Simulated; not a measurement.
# MnAlGe: which magnetic order is lowest, part 2 of 2

A self-consistent run ends on one state, which hangs on the start. Several orders of MnAlGe are therefore started and their energies compared.

Plane-wave spin-polarised DFT; first run at PBE; each input names its own settings.

So far, largest site moment (μB): step 2 (run 1 (ferro ++)) 1.75; step 3 (run 2 (antiferro +−)) 2.10; step 4 (start 3: antiferro q=(0,0,1/2) +−+−) 1.75; step 5 (start 4: antiferro q=(0,1/2,1/2) +−+−) 1.96.

## (6) Order 5, typed as antiferro q=(1/2,1/2,1/2) +−+−

Level of this step: PBE; plane-wave spin-polarised DFT, collinear, PAW, self-consistent single point; PAW set soft_1.

A self-consistent run from these starting moments shows which magnetic state they lead to.

This order needs a doubled cell of 12 atoms.

This run holds the same structure in another cell (a 3.914 → 7.828 Å, b 7.828 → 5.535 Å, α 56.6 → 67.1°, β 90.0 → 56.6°, γ 90.0 → 45.0°).

The input, input.yaml:

```yaml
crystal:
  lattice:
    - [7.828, 0.0, 0.0]
    - [3.914, 3.914, 0.0]
    - [3.914, 0.0, 5.933]
  atoms:
    - { symbol: Mn, position: [0.0, 0.0, 0.0], spin: 3.5 }
    - { symbol: Mn, position: [0.5, 0.0, 0.0], spin: -3.5 }
    - { symbol: Mn, position: [0.0, 0.5, 0.0], spin: 3.5 }
    - { symbol: Mn, position: [0.5, 0.5, 0.0], spin: -3.5 }
    - { symbol: Al, position: [0.8865, 0.0, 0.727] }
    - { symbol: Al, position: [0.3865, 0.0, 0.727] }
    - { symbol: Al, position: [0.6135, 0.5, 0.273] }
    - { symbol: Al, position: [0.1135, 0.5, 0.273] }
    - { symbol: Ge, position: [0.11, 0.0, 0.28] }
    - { symbol: Ge, position: [0.61, 0.0, 0.28] }
    - { symbol: Ge, position: [0.39, 0.5, 0.72] }
    - { symbol: Ge, position: [0.89, 0.5, 0.72] }
magnetization:
  spin_polarized: true
kpoints:
  mp_grid: { grid: [4, 8, 8] }
hamiltonian:
  xc: pbe
  pseudopotentials: { kind: paw, paw: { folder: soft_1 } }
scf:
  occupations: { method: fermi_dirac, width: 0.05 }
  lower_state_search: "off"
checkpoint:
  write: ground.run
  compress: false
  write_wavefunctions: false
  write_every: 100000
```

Command:

```sh
$ dft run input.yaml --threads 4 --pin off --max-ram 15360MiB --backend cpu --events-out ev --progress --plain --runs-dir out
```

Numbers of over 12 decimals in the logs are rounded to 6 here.

The program printed:

```text
[...]
Crystal: 12 atoms, lattice volume = 181.780 Å³
Basis set: ecut = 420 eV, 3539 PW (Γ)
Bands: 86, of which v1, the nominal top of the filled ones, is band 64 counted from 1 (63 counted from 0)
Symmetry: 8 space group operations
[...]
k-points: 55 of 256
[...]
Starting moments: Σ|m| = 14 μB on 4 of 12 sites
[...]
Free energy (F): -34926.991082 eV
[...]
Internal energy: -34926.897435 eV  (E = F + TS)
E sigma→0 (E₀):  -34926.944259 eV
Entropy (-TS):   -0.093646 eV (-7.804 meV/atom)
Fermi energy:    12.042397 eV
[...]
[key lines of the parts left out:]
SCF converged after 15 iterations
Magnetization: 0.0000 μB (64.0000 up, 64.0000 down)
```

It took 18 s on 4 threads of Arm Neoverse V2, shared host; peak memory 1.4 GiB.

The run ends antiferromagnetic, with moments up to 1.72 μB, 41.7 meV an atom above the first run in free energy.

## (7) Order 6, typed as antiferro q=(0,0,1/2) +−−+

This order needs a doubled cell of 12 atoms.

input.yaml, the sections that differ from step 6:

```yaml
crystal:
  lattice:
    - [3.914, 0.0, 0.0]
    - [0.0, 3.914, 0.0]
    - [0.0, 0.0, 11.866]
  atoms:
    - { symbol: Mn, position: [0.0, 0.0, 0.0], spin: 3.5 }
    - { symbol: Mn, position: [0.0, 0.0, 0.5], spin: -3.5 }
    - { symbol: Mn, position: [0.5, 0.5, 0.0], spin: -3.5 }
    - { symbol: Mn, position: [0.5, 0.5, 0.5], spin: 3.5 }
    - { symbol: Al, position: [0.5, 0.0, 0.3635] }
    - { symbol: Al, position: [0.5, 0.0, 0.8635] }
    - { symbol: Al, position: [0.0, 0.5, 0.1365] }
    - { symbol: Al, position: [0.0, 0.5, 0.6365] }
    - { symbol: Ge, position: [0.5, 0.0, 0.14] }
    - { symbol: Ge, position: [0.5, 0.0, 0.64] }
    - { symbol: Ge, position: [0.0, 0.5, 0.36] }
    - { symbol: Ge, position: [0.0, 0.5, 0.86] }
kpoints:
  mp_grid: { grid: [8, 8, 4] }
# magnetization, hamiltonian, scf, checkpoint: as in step 6
```

The program printed:

```text
[...]
Crystal: 12 atoms, lattice volume = 181.780 Å³
Basis set: ecut = 420 eV, 3583 PW (Γ)
Bands: 86, of which v1, the nominal top of the filled ones, is band 64 counted from 1 (63 counted from 0)
Symmetry: 16 space group operations
[...]
k-points: 45 of 256
[...]
Starting moments: Σ|m| = 14 μB on 4 of 12 sites
[...]
Free energy (F): -34926.626293 eV
[...]
Internal energy: -34926.519586 eV  (E = F + TS)
E sigma→0 (E₀):  -34926.572940 eV
Entropy (-TS):   -0.106707 eV (-8.892 meV/atom)
Fermi energy:    12.202340 eV
[...]
[key lines of the parts left out:]
SCF converged after 14 iterations
Magnetization: 0.0000 μB (64.0000 up, 64.0000 down)
```

Wall time 14 s (4 threads); peak memory 1.2 GiB.

The run ends antiferromagnetic, with moments up to 1.97 μB, 72.1 meV an atom above the first run in free energy.

## (8) Energies of the orders

Lowest of the starts tried; no proof of the ground state. Ranking, by row:

```tsv
typed order	final state	order kept	energy over the lowest (meV an atom)	energy (meV a magnetic atom)	largest moment (μB)	net moment (μB a cell)	atoms
ferro ++	ferromagnetic	yes	0	0	1.754	3.439	6
antiferro q=(0,0,1/2) +-+-	antiferromagnetic	yes	2.416	7.249	1.75	0	12
antiferro q=(0,1/2,1/2) +-+-	antiferromagnetic	yes	26.08	78.25	1.96	0	12
antiferro q=(1/2,1/2,1/2) +-+-	antiferromagnetic	yes	41.66	125	1.719	0	12
antiferro +-	antiferromagnetic	yes	55.82	167.4	2.103	0	6
antiferro q=(0,0,1/2) +--+	antiferromagnetic	yes	72.06	216.2	1.971	0	12
```

## (9) Check by the couplings

Couplings from a run on the lowest state (constrained moments), the nearest shells, then any above a tenth of the largest J:

```tsv
pair	distance (Å)	mean J (meV)	range within the shell (meV)
Mn–Mn	2.77	5.55	0
Mn–Mn	3.91	3.13	0
Mn–Mn	5.54	-0.594	0
Mn–Mn	5.93	-0.120	0
Mn–Mn	6.19	0.784	0
Mn–Mn	6.55	-0.460	0
Mn–Mn	7.11	0.857	0
Mn–Mn	7.83	-0.124	0
```

With E = −Σ J e·e over ordered pairs, summed pair by pair out to 11.74 Å, the orders cost (meV a magnetic atom):

```tsv
typed order	self-consistent	from the couplings
ferro ++	0.0	0.0
antiferro q=(0,0,1/2) +-+-	7.2	7.8
antiferro q=(0,1/2,1/2) +-+-	78.2	38.8
antiferro q=(1/2,1/2,1/2) +-+-	125.0	52.5
antiferro +-	167.4	48.0
antiferro q=(0,0,1/2) +--+	216.2	71.4
```

## (10) Results

| Quantity | Value |
| --- | --- |
| lowest state found | ferromagnetic (typed ferro ++) |
| largest site moment in that state | 1.75 μB |
| net moment a cell in that state | 3.44 μB |
| next state | antiferromagnetic, 7.25 meV a magnetic atom higher |

**Reading.** Of the runs that finished, the ferromagnetic state from the start «ferro ++» lies lowest, with moments up to 1.75 μB, 7.2 meV a magnetic atom below the next, an antiferromagnetic state. The couplings rank the orders otherwise than the self-consistent runs; why was not tested.

Caveats: Only free energies at a smearing of 0.05 eV are compared; with states at the Fermi level the differences shift at zero width. Only 6 distinct collinear end states were compared; further patterns, canted and longer-period orders are not in the ranking. The cell is a database entry; whether it is the phase that this substance takes at low temperature was not checked, so the results belong to this structure alone. The program's own search for lower states was off in the run that this rests on.

[Logs and program files are shortened in this print: banners, set-up blocks, solver, clock and traceback lines can be left out without a mark of their own.]

[Logs are printed without paths, hosts, clocks, repeated set-up lines and the standing remarks that a program may print on its own settings, such as how far it seeks lower states.]

[Hosts, paths, dates, database ids (printed as entryN), source tags and the programs' standing remarks are cut or masked in the printed files.]

[Where a cell is said to come from a database of computed structures, the database is the Materials Project.]
